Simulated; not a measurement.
## Monolayer H-MoTe2: surface electronic structure

Wanted: the bands by layer, the work function or ionisation potential, and valence spectra of monolayer H-MoTe2.

Measurements to set the runs against:
- Band energy, valence band maximum at K minus valence band top at Gamma: 0.615 eV (ARPES (He I, 21.2 eV); pristine exfoliated monolayer, measured at 30-40 K). “Direct Measurement of the Electronic Structure and band gap nature of atomic-layer-thick 2H-MoTe2”, 2020, arxiv:2001.05894.
- Spin–orbit splitting, valence band spin splitting at K: 212 meV (ARPES, Gaussian fit of EDC; pristine exfoliated monolayer, measured at 30-40 K). “Direct Measurement of the Electronic Structure and band gap nature of atomic-layer-thick 2H-MoTe2”, 2020, arxiv:2001.05894.

Calculated with an electronic-structure code; DFT, PBEsol, plane-wave PAW, default files, scalar-relativistic, in the first sound run; inputs show where later runs differ.

### 1. Starting point

The structure is hexagonal, space group P6_3/mmc (No. 194). The conventional cell has a = 3.518 Å, b = 3.518 Å, c = 13.974 Å, α = 90.00°, β = 90.00°, γ = 120.00°. Nearest to Te lie 3 Mo at 2.72 Å. Nearest to Mo lie 6 Te at 2.72 Å. Farther neighbours and most contacts between anions are not listed.

### 2. The crystal that the slab is cut from

The crystal itself, as given and without relaxation, is the reference for what the surface changes.

Contents of input.yaml:

```yaml
crystal:
  lattice:
    - [3.5182, 0.0, 0.0]
    - [-1.7591, 3.0468505756, 0.0]
    - [0.0, 0.0, 13.9736]
  atoms:
    - { symbol: Te, position: [0.6666666667, 0.3333333333, 0.379] }
    - { symbol: Te, position: [0.3333333333, 0.6666666667, 0.879] }
    - { symbol: Te, position: [0.6666666667, 0.3333333333, 0.121] }
    - { symbol: Te, position: [0.3333333333, 0.6666666667, 0.621] }
    - { symbol: Mo, position: [0.6666666667, 0.3333333333, 0.75] }
    - { symbol: Mo, position: [0.3333333333, 0.6666666667, 0.25] }
kpoints:
  mp_grid: { grid: [12, 12, 2] }
scf:
  occupations: { method: fermi_dirac, width: 0.02 }
  n_extra_bands: 12
hamiltonian:
  xc: pbesol
  pseudopotentials: { kind: paw }
output:
  forces: true
  stress: true
  efg: { contact_densities: true }
  dos:
    projected: true
    de: 0.05
    e_range: [-30, 12]
    nscf_kmesh: { grid: [12, 12, 4] }
```

On the command line:

```
$ dft run input.yaml --threads 4 --pin off --max-ram 10240MiB --backend cpu --events-out ev --progress --plain --runs-dir out
```

Numbers of over 12 decimals in the logs are rounded to 6 here.

Output:

```text
scf.n_extra_bands = 12 over 46 filled bands (N_el = 92.0): the run solves 58 bands
Mo, Te: output.efg is read without spin–orbit coupling, which moves field gradients at and beside such atoms by some per cent and up to a factor of two; PAW files take it under magnetization.noncollinear and magnetization.spin_orbit
Engine: dft, aarch64-unknown-linux-gnu
Pseudopotentials: kind: paw
Pseudopotential: Te, paw, valence charge 16, recommended cutoff 420 eV (normal), Te.paw
Pseudopotential: Mo, paw, valence charge 14, recommended cutoff 420 eV (normal), Mo.paw
Functional definition: PBEsol
  exchange = pbesol_x
  correlation = pbesol_c
Crystal: 6 atoms, lattice volume = 149.789 Å³
Basis set: ecut = 420 eV, 2909 PW (Γ), exchange–correlation on 48×48×192 points (8 copies of the dense FFT grid, shifted against one another)
Bands: 58, of which v1, the nominal top of the filled ones, is band 46 counted from 1 (45 counted from 0)
Symmetry: 24 space group operations
Space group: P63/mmc (ITA 194), of the structure as read, at distance tolerance 5.3e-5 Å
k-points: 38 of 288
Non-local potential: Te, projectors of the file, l = 0: 2, l = 1: 2, l = 2: 2, l = 3: 2
Non-local potential: Mo, projectors of the file, l = 0: 3, l = 1: 2, l = 2: 2, l = 3: 1
PAW form: soft (Blöchl's): semilocal exchange-correlation on the pseudo side does not see the compensation charge
PAW frozen core: Te, regenerated for the run's functional, and the local potential with it (the file was generated under x = pbe(κ = 0.804, μ = 0.219515), c = pbe(β = 0.066725))
PAW frozen core: Mo, regenerated for the run's functional, and the local potential with it (the file was generated under x = pbe(κ = 0.804, μ = 0.219515), c = pbe(β = 0.066725))
PAW one-centre angular grid: Te, 590 points (default); XC on 64 Gauss nodes
PAW one-centre angular grid: Mo, 590 points (default); XC on 64 Gauss nodes
Initial density: superposition of atomic densities (neutral atoms: chi_scale 0, normalization atom), corrected by the library's trained network
Initial wavefunctions: pseudopotential atomic-orbital guess
Functional: x = pbesol(κ = 0.804, μ = 0.123457), c = pbesol(β = 0.046)
SCF iter   1: F=—  HF=-37402.707158 eV  |F-HF|=—  |Δ(HF+E_count)|=         —  Δρ=5.54e-3  dr2=4.11e-2  ethr=1.77e-3  ⟨swp⟩=7.4  Hψ=8680  notcnv=0  defer=2
preconditioner: auto → Resta (q_TF=auto, 2.515 Å⁻¹)  ε∞=6.0  [insulator: Δε(μ)=0.739 eV  Ē_g=8.130 eV  σ=0.020 eV  W_gap=1.00  n_scr=52 (ndim 8)  ℏωp=18.2 eV  f_vac=0.021  D(μ)=0.00/eV (n_scr^D=0)  ε∞_Penn≈6.0]
SCF iter   2: F=—  HF=-37402.707954 eV  |F-HF|=—  |Δ(HF+E_count)|=   7.96e-4  Δρ=2.99e-3  dr2=1.41e-2  ethr=4.47e-5  ⟨swp⟩=2.9  Hψ=3621  notcnv=0  defer=180
SCF iter   3: F=—  HF=-37402.707999 eV  |F-HF|=—  |Δ(HF+E_count)|=   4.54e-5  Δρ=1.80e-3  dr2=2.23e-3  ethr=1.54e-5  ⟨swp⟩=2.0  Hψ=2550  notcnv=0  defer=180
SCF iter   4: F=—  HF=-37402.708942 eV  |F-HF|=—  |Δ(HF+E_count)|=   9.43e-4  Δρ=6.21e-4  dr2=2.95e-4  ethr=2.42e-6  ⟨swp⟩=2.0  Hψ=2311  notcnv=0  defer=180
SCF iter   5: F=—  HF=-37402.709122 eV  |F-HF|=—  |Δ(HF+E_count)|=   1.81e-4  Δρ=1.08e-4  dr2=2.65e-5  ethr=3.21e-7  ⟨swp⟩=2.0  Hψ=2630  notcnv=0  defer=180
SCF iter   6: F=—  HF=-37402.709159 eV  |F-HF|=—  |Δ(HF+E_count)|=   3.61e-5  Δρ=1.91e-5  dr2=8.27e-7  ethr=2.88e-8  ⟨swp⟩=2.0  Hψ=2661  notcnv=0  defer=180
SCF iter   7: F=-37402.709159 eV  HF=-37402.709159 eV  |F-HF|=1.46e-10  |Δ(HF+E_count)|=   5.52e-7  Δρ=5.50e-6  dr2=6.14e-8  ethr=1.09e-10  ⟨swp⟩=11.2  Hψ=9714  notcnv=0
SCF 1 converged in 7 iterations: F = -37402.709159 eV  dr2 = 6.14e-8
  greatest PAW one-centre occupation: 0.999 electrons in one spin orbital (limit 2), on the Mo atom at site 5 (counted from 0), in its partial waves of l = 0
NSCF: frozen V_eff on 57 k-points
SCF converged after 7 iterations
Free energy (F): -37402.709159 eV
Harris-Foulkes:  -37402.709159 eV  (|F-HF|=1.46e-10)
Internal energy: -37402.709159 eV  (E = F + TS)
E sigma→0 (E₀):  -37402.709159 eV
Fermi energy:    12.677176 eV
--- Per-component energies (eV) ---
  E_band       = -1153.625652
  E_kinetic    = 1610.298355
  E_local      = -7406.083376  (includes V_loc(G=0)·N_el)
  E_nonlocal   = -939.294878
  E_hartree    = 4135.933691
  E_xc         = -860.270074
  E_vxc        = -876.312953  (∫ρ·V_xc dr)
  E_paw        = -24628.588511  (= ΣΔE_a)
  E_vpaw       = -1814.095872  (= ΣTr[D̂ρ^β])
  E_aug_tail   = -0.000611  (compensation charges beyond the density's cutoff)
  E_ewald      = -9316.621616
  E_core_change = 1.917859  (= ΣΔE_core)
  E_smearing   = -0.000000  (= −TS)
  E_closure    = -0.000000  (closes the sum)
  Σ components = -37402.709159   (vs F -37402.709159, Δ=0.00e0)
--- Forces (eV/Å), atoms counted from 1 ---
  atom   1  Te     0.00000000    -0.00000000    -0.09024055
  atom   2  Te    -0.00000000     0.00000000    -0.09024055
  atom   3  Te     0.00000000    -0.00000000     0.09024055
  atom   4  Te    -0.00000000     0.00000000     0.09024055
  atom   5  Mo     0.00000000    -0.00000000     0.00000000
  atom   6  Mo     0.00000000     0.00000000     0.00000000
  max |Σ_I F_I| component: 9.25e-18 eV/Å
--- Stress (GPa, compression-positive) ---
       -1.312074      -0.000000       0.000000
        0.000000      -1.312074       0.000000
        0.000000       0.000000      -0.688068
  P = ⅓ Tr σ = -1.1041 GPa (-11.041 kbar)
--- PAW observables at the nuclei: V_zz in 10²¹ V/m², potentials from the cell's mean, atoms counted from 1 ---
  atom   1  Te V_zz =   -18.340070   η = 0.0000   by run symmetry: allowed
            electrostatic potential = -8651.624163 V   contact ρ = 1466660.053321 e/Å³
  atom   2  Te V_zz =   -18.340070   η = 0.0000   by run symmetry: allowed
            electrostatic potential = -8651.624163 V   contact ρ = 1466660.053321 e/Å³
  atom   3  Te V_zz =   -18.340070   η = 0.0000   by run symmetry: allowed
            electrostatic potential = -8651.624163 V   contact ρ = 1466660.053321 e/Å³
  atom   4  Te V_zz =   -18.340070   η = 0.0000   by run symmetry: allowed
            electrostatic potential = -8651.624163 V   contact ρ = 1466660.053321 e/Å³
  atom   5  Mo V_zz =    -6.729788   η = 0.0000   by run symmetry: allowed
            electrostatic potential = -6354.151711 V   contact ρ = 594293.245972 e/Å³
  atom   6  Mo V_zz =    -6.729788   η = 0.0000   by run symmetry: allowed
            electrostatic potential = -6354.151711 V   contact ρ = 594293.245972 e/Å³
--- Band table (eV; the first three rows and the last of 38) ---
  k-point 0: bands = [... 42 lower, 11.3157, 11.3157, 12.0139, 12.3317, 15.2348, 15.2348, 15.3670, 15.3670, ... 8 higher]
  k-point 1: bands = [... 42 lower, 11.2981, 11.2981, 12.2516, 12.2516, 15.2723, 15.2723, 15.2723, 15.2723, ... 8 higher]
  k-point 2: bands = [... 42 lower, 11.2921, 11.2926, 12.2061, 12.2307, 14.8684, 14.9751, 15.0150, 15.1395, ... 8 higher]
  k-point 37: bands = [... 42 lower, 10.3427, 10.3427, 12.1076, 12.1076, 13.3011, 13.3011, 13.9386, 13.9386, ... 8 higher]
```

Elapsed: 10 s, on 4 threads of Arm Neoverse V2, shared host; peak memory 0.69 GiB.

Numbers from this step:

- free energy: -37402.7092 eV
- Fermi energy: 12.68 eV
- symmetry operations: 24
- pressure: -1.104 GPa
- gap on the k-mesh: 0.7370 eV
- zero of energy: valence-band maximum
- share of occupied states in no projected shell: 0.011 of the occupied states in the window

Recipe: projected DOS times atomic cross section and asymmetry factor (linear light, 54.7° from the polarisation), occupied states only, Fermi edge at 300 K, a Lorentzian width of 0.05 eV growing by 0.05 eV per eV of binding energy, and a resolution of 0.15 eV. Curves are cut 10 eV under the photon energy, above any shell that the free atom's threshold puts out of reach, or at the lower edge of the window: 11.2 eV at 21.2 eV, 14.5 eV at 60 eV, 14.5 eV at 1486.7 eV and 14.5 eV at 5414.7 eV. Matrix elements of the solid and inelastic losses aren't modelled, nor non-dipole terms, which matter above 3 keV.

Share of each shell in the spectrum's area (%), by photon energy:

```tsv
shell	21.2 eV	60 eV	1486.7 eV	5414.7 eV
Te 5s	0.2	11.2	23.5	40.8
Te 5p	28.5	20.5	39.1	47.9
Mo 5s	0.0	0.7	0.9	1.5
Mo 4d	71.2	66.6	36.0	9.5
```

Cross sections used, in Mb an electron:

```tsv
shell	21.2 eV	60 eV	1486.7 eV	5414.7 eV
Te 5s	0.034	0.061	8.4e-4	7.4e-5
Te 5p	1.4	0.050	6.2e-4	3.9e-5
Mo 5s	0.022	0.023	2.2e-4	1.8e-5
Mo 4d	5.0	0.24	8.4e-4	1.1e-5
```

### 3. Relaxation

System of this step: Te2Mo. The cell holds 3 atoms: 2 Te and 1 Mo. Cell: a = 3.518 Å, b = 3.518 Å, c = 18.605 Å, α = 90.0°, β = 90.0°, γ = 120.0°. It derives from Te2Mo. How the cell was made: sheets cut from a layered crystal; 1 sheet. Regions: L1, 1 atom (1 Te); L2, 1 atom (1 Mo); L3, 1 atom (1 Te). Vacuum lies along c.

Levels and vacuum steps follow bond lengths, so the atoms are relaxed first. A dispersion term is on.

Contents of input.yaml:

```yaml
crystal:
  lattice:
    - [3.5182, 0.0, 0.0]
    - [-1.7591, 3.046850576, 0.0]
    - [0.0, 0.0, 18.6051888]
  atoms:
    - { symbol: Te, position: [0.666666667, 0.333333333, 0.596886649] }
    - { symbol: Mo, position: [0.333333333, 0.666666667, 0.5] }
    - { symbol: Te, position: [0.666666667, 0.333333333, 0.403113351] }
kpoints:
  mp_grid: { grid: [6, 6, 1] }
scf:
  occupations: { method: fermi_dirac, width: 0.02 }
  n_extra_bands: 8
hamiltonian:
  xc: pbesol
  pseudopotentials: { kind: paw }
  dispersion: d3bj
output:
  forces: true
  write_potential: true
  volumetric_format: []
relax:
  f_tol: 0.03
  max_steps: 45
```

Output:

```text
[...]
Crystal: 3 atoms, lattice volume = 199.437 Å³
Basis set: ecut = 420 eV, 3873 PW (Γ), exchange–correlation on 48×48×250 points (8 copies of the dense FFT grid, shifted against one another)
Bands: 31, of which v1, the nominal top of the filled ones, is band 23 counted from 1 (22 counted from 0)
Symmetry: 12 space group operations
[...]
k-points: 7 of 36 (time reversal used)
[...]
SCF iter   1: F=—  HF=-18702.304054 eV  |F-HF|=—  |Δ(HF+E_count)|=         —  Δρ=3.51e-3  dr2=1.27e-2  ethr=1.77e-3  ⟨swp⟩=9.6  Hψ=1124  notcnv=0
[...]
SCF iter   6: F=-18702.307349 eV  HF=-18702.307357 eV  |F-HF|=7.45e-6  |Δ(HF+E_count)|=   7.69e-6  Δρ=4.22e-5  dr2=1.07e-5  ethr=4.89e-8  ⟨swp⟩=11.3  Hψ=1607  notcnv=0
SCF 1 converged in 6 iterations: F = -18702.307349 eV  dr2 = 1.07e-5
[...]
relax step   1: F+E_penalty+E_count = -18702.30734910 eV  Δ(F+E_penalty+E_count) = +0.000e0 eV  max|allowed force component| = 2.140e-1 eV/Å  Δτ_max = 0.0000 Å  (6 SCF iters, dr2 threshold 2.25e-5 eV, accepted)
[...]
iter 1 solved again at ethr=5.43e-5 eV; its pass at ethr=3.10e-3 eV (dr2=2.50e-2 eV) is discarded
[...]
SCF iter   5: F=-18702.282903 eV  HF=-18702.282902 eV  |F-HF|=7.98e-7  |Δ(HF+E_count)|=   1.25e-6  Δρ=3.33e-5  dr2=2.78e-6  ethr=6.22e-9  ⟨swp⟩=11.0  Hψ=1678  notcnv=0
SCF 2 converged in 5 iterations: F = -18702.282903 eV  dr2 = 2.78e-6
relax step   2: F+E_penalty+E_count = -18702.28290254 eV  Δ(F+E_penalty+E_count) = +2.445e-2 eV  max|allowed force component| = 6.567e-1 eV/Å  Δτ_max = 0.0582 Å  (5 SCF iters, dr2 threshold 2.86e-6 eV, rejected (line search))
SCF iter   1: F=—  HF=-18702.313163 eV  |F-HF|=—  |Δ(HF+E_count)|=         —  Δρ=2.13e-3  dr2=1.56e-2  ethr=3.28e-4  ⟨swp⟩=4.0  Hψ=527  notcnv=0  defer=21
[...]
SCF iter   7: F=-18702.310600 eV  HF=-18702.310600 eV  |F-HF|=1.57e-8  |Δ(HF+E_count)|=   2.30e-7  Δρ=3.94e-6  dr2=4.75e-8  ethr=2.17e-10  ⟨swp⟩=10.9  Hψ=1440  notcnv=0
SCF 3 converged in 7 iterations: F = -18702.310600 eV  dr2 = 4.75e-8
relax step   3: F+E_penalty+E_count = -18702.31060027 eV  Δ(F+E_penalty+E_count) = -3.251e-3 eV  max|allowed force component| = 1.334e-2 eV/Å  Δτ_max = 0.0142 Å  (7 SCF iters, accepted)
NSCF: frozen V_eff on 7 k-points
the band table was solved once a step of the walk had ended and its energy, with any forces and stress, was formed, with the checks that follow a solve (1401 applications of the Hamiltonian). They found nothing against the state; the energy, forces and stress were not computed again (output.eigenvalues in the input reference)
WARN: The output density's exchange-correlation potential varies sharply where the density is thin. Do not read a vacuum level from v_tot or v_xc, or from such a field of the output density. On a cell that repeats whose density bears no net charge and no dipole along the vacuum's axis use v_es (v_loc + v_h of the components); under efield.dipole_correction with no amplitude use v_es + v_field, which holds any externa [...]
SCF converged after 7 iterations
Free energy (F): -18702.310600 eV
[...]
Internal energy: -18702.310600 eV  (E = F + TS)
E sigma→0 (E₀):  -18702.310600 eV
Fermi energy:    2.029908 eV
[...]
--- Forces (eV/Å), atoms counted from 1 ---
  atom   1  Te     0.00000000    -0.00000000    -0.01333841
  atom   2  Mo     0.00000000     0.00000000     0.00000000
  atom   3  Te    -0.00000000    -0.00000000     0.01333841
  max |Σ_I F_I| component: 1.85e-17 eV/Å
--- Band table (eV; the first three rows and the last of 7) ---
  k-point 0: bands = [... 19 lower, -0.2204, 0.5902, 0.5902, 0.9985, 4.6667, 4.6667, 4.9754, 4.9754, ... 4 higher]
  k-point 1: bands = [... 19 lower, 0.0933, 0.1403, 0.6782, 0.9089, 3.5196, 3.7384, 4.2611, 4.9413, ... 4 higher]
  k-point 2: bands = [... 19 lower, -0.5630, 0.0447, 0.4802, 0.8013, 2.9973, 3.2883, 4.2128, 5.2248, ... 4 higher]
  k-point 6: bands = [... 19 lower, -1.5021, -1.4696, -0.2420, 1.4663, 2.5935, 3.3954, 4.1080, 5.6896, ... 4 higher]
--- Relaxed structure (3 steps of the walk, 2 accepted, 0 SCFs on fresh bases) ---
  F+E_penalty+E_count = -18702.31060027 eV   max|allowed force component| = 1.334e-2 eV/Å
  atoms:
    - { symbol: Te, position: [0.666667, 0.333333, 0.596123] }
    - { symbol: Mo, position: [0.333333, 0.666667, 0.5] }
    - { symbol: Te, position: [0.666667, 0.333333, 0.403877] }
```

The job ended after 2.7 s (4 threads; peak memory 0.48 GiB).

Relaxation path:

```tsv
step	energy less that of the first step (eV)	largest force component (eV/Å)
1	0.0000	0.2140
2	0.0244	0.6567
3	-0.0033	0.0133
```

Relaxation step 2 was tried and not accepted.

Forces are held to the 12 operations that the run works with; a distortion that breaks them can't arise in this run.

The atoms that moved most (Å):

```tsv
atom	dx	dy	dz	length
Te3	0.000	0.000	0.014	0.014
Te1	0.000	0.000	-0.014	0.014
```

Final coordinates:

```xyz
3
Lattice="3.5182 0.0000 0.0000 -1.7591 3.0469 0.0000 0.0000 0.0000 18.6052" Properties=species:S:1:pos:R:3
Te    1.7591    1.0156   11.0910
Mo    0.0000    2.0312    9.3026
Te    1.7591    1.0156    7.5142
```

A gap read on the k-mesh alone can miss the band edges.

Numbers from this step:

```yaml
free_energy: -18702.3106 eV
fermi_energy: 2.030 eV
symmetry_operations: 12
gap_on_the_k_mesh: 1.127 eV
ionisation_potential_upper_face: 4.969 eV
upper_vacuum_level_less_the_lowest_empty_level_kohn_sham_affinity: 3.842 eV
ionisation_potential_lower_face: 4.969 eV
```

The relaxation ends 1.1 meV an atom lower, with a largest force component of 0.013 eV/Å.

### 4. Bands by layer

The main run: bands along the zone's path, the projected DOS and the planar potential.

Contents of input.yaml:

```yaml
crystal:
  lattice:
    - [3.5182000002, 0.0, 0.0]
    - [-1.7591000001, 3.0468505758, 0.0]
    - [0.0, 0.0, 18.6051888]
  atoms:
    - { symbol: Te, position: [0.6666666667, 0.3333333333, 0.5961225201] }
    - { symbol: Mo, position: [0.3333333333, 0.6666666667, 0.5] }
    - { symbol: Te, position: [0.6666666667, 0.3333333333, 0.4038774799] }
kpoints:
  mp_grid: { grid: [12, 12, 1] }
scf:
  occupations: { method: fermi_dirac, width: 0.02 }
  n_extra_bands: 8
hamiltonian:
  xc: pbesol
  pseudopotentials: { kind: paw }
output:
  forces: true
  write_potential: true
  volumetric_format: []
  efg: { contact_densities: true }
  dos:
    projected: true
    de: 0.05
    e_range: [-30, 12]
    method: { smearing: { sigma: 0.12, scheme: gaussian } }
  eigenstates:
    kpoints:
      - [0.33333333, 0.33333333, 0.0]
      - [0.31666667, 0.31666667, 0.0]
      - [0.3, 0.3, 0.0]
      - [0.28333333, 0.28333333, 0.0]
      - [0.26666667, 0.26666667, 0.0]
      - [0.25, 0.25, 0.0]
      # [... 40 more points ...]
      - [0.36666667, 0.26666667, 0.0]
      - [0.35, 0.3, 0.0]
    e_range: [-8.0, 6.0]
    unfold:
      supercell_matrix: [[1, 0, 0], [0, 1, 0], [0, 0, 1]]
      layers:
        axis: 3
        edges: [0.188884, 0.427908, 0.467751, 0.532249, 0.572092, 0.811116]
```

Output:

```text
[...]
Crystal: 3 atoms, lattice volume = 199.437 Å³
Basis set: ecut = 420 eV, 3873 PW (Γ), exchange–correlation on 48×48×250 points (8 copies of the dense FFT grid, shifted against one another)
Bands: 31, of which v1, the nominal top of the filled ones, is band 23 counted from 1 (22 counted from 0)
Symmetry: 12 space group operations
[...]
k-points: 19 of 144 (time reversal used)
[...]
SCF iter   1: F=—  HF=-18701.268395 eV  |F-HF|=—  |Δ(HF+E_count)|=         —  Δρ=3.44e-3  dr2=1.15e-2  ethr=1.77e-3  ⟨swp⟩=10.0  Hψ=3147  notcnv=0  defer=1
[...]
SCF iter   8: F=-18701.271849 eV  HF=-18701.271849 eV  |F-HF|=1.11e-8  |Δ(HF+E_count)|=   1.12e-7  Δρ=1.89e-6  dr2=8.05e-9  ethr=2.17e-10  ⟨swp⟩=18.5  Hψ=4607  notcnv=0
SCF 1 converged in 8 iterations: F = -18701.271849 eV  dr2 = 8.05e-9
[...]
SCF converged after 8 iterations
Free energy (F): -18701.271849 eV
[...]
Internal energy: -18701.271849 eV  (E = F + TS)
E sigma→0 (E₀):  -18701.271849 eV
Fermi energy:    2.030434 eV
[...]
--- Forces (eV/Å), atoms counted from 1 ---
  atom   1  Te    -0.00000000     0.00000000     0.06486211
  atom   2  Mo     0.00000000    -0.00000000     0.00000000
  atom   3  Te    -0.00000000     0.00000000    -0.06486211
  max |Σ_I F_I| component: 1.85e-17 eV/Å
[...]
atom   1  Te V_zz =   -21.593735   η = 0.0000   by run symmetry: allowed
            electrostatic potential = -8639.541006 V   contact ρ = 1466657.267302 e/Å³
  atom   2  Mo V_zz =    -6.972392   η = 0.0000   by run symmetry: allowed
            electrostatic potential = -6342.057894 V   contact ρ = 594293.419545 e/Å³
  atom   3  Te V_zz =   -21.593735   η = 0.0000   by run symmetry: allowed
            electrostatic potential = -8639.541006 V   contact ρ = 1466657.267302 e/Å³
--- Band table (eV; the first three rows and the last of 19) ---
  k-point 0: bands = [... 19 lower, -0.2207, 0.5914, 0.5914, 0.9998, 4.6675, 4.6675, 4.9757, 4.9757, ... 4 higher]
  k-point 1: bands = [... 19 lower, -0.1389, 0.4612, 0.6966, 0.9920, 4.2618, 4.3992, 4.7537, 4.7589, ... 4 higher]
  k-point 2: bands = [... 19 lower, 0.0931, 0.1415, 0.6788, 0.9101, 3.5198, 3.7393, 4.2613, 4.9421, ... 4 higher]
  k-point 18: bands = [... 19 lower, -1.5013, -1.4695, -0.2415, 1.4658, 2.5949, 3.3963, 4.1074, 5.6906, ... 4 higher]
```

It took 10 s on 4 threads; peak memory 0.59 GiB; 38 s of CPU time.

This step gave:

| Property | Result |
| --- | --- |
| free energy | -18701.2718 eV |
| gap on the k-mesh | 1.129 eV |
| share of occupied states in no projected shell | 0.0111 of the occupied states in the window |
| upper vacuum level less the lowest empty level (Kohn–Sham affinity) | 3.840 eV |

(Continued in part 2 of 3.)

[Logs are printed without paths, hosts, clocks, repeated set-up lines and the standing remarks that a program may print on its own settings, such as how far it seeks lower states.]

[Hosts, paths, dates, database ids (printed as entryN), source tags and the programs' standing remarks are cut or masked in the printed files.]

[Maps of the electrostatic potential energy from the program leave out the sawtooth potential of an applied field or a dipole correction, so their vacuum need not be flat; work functions include it.]
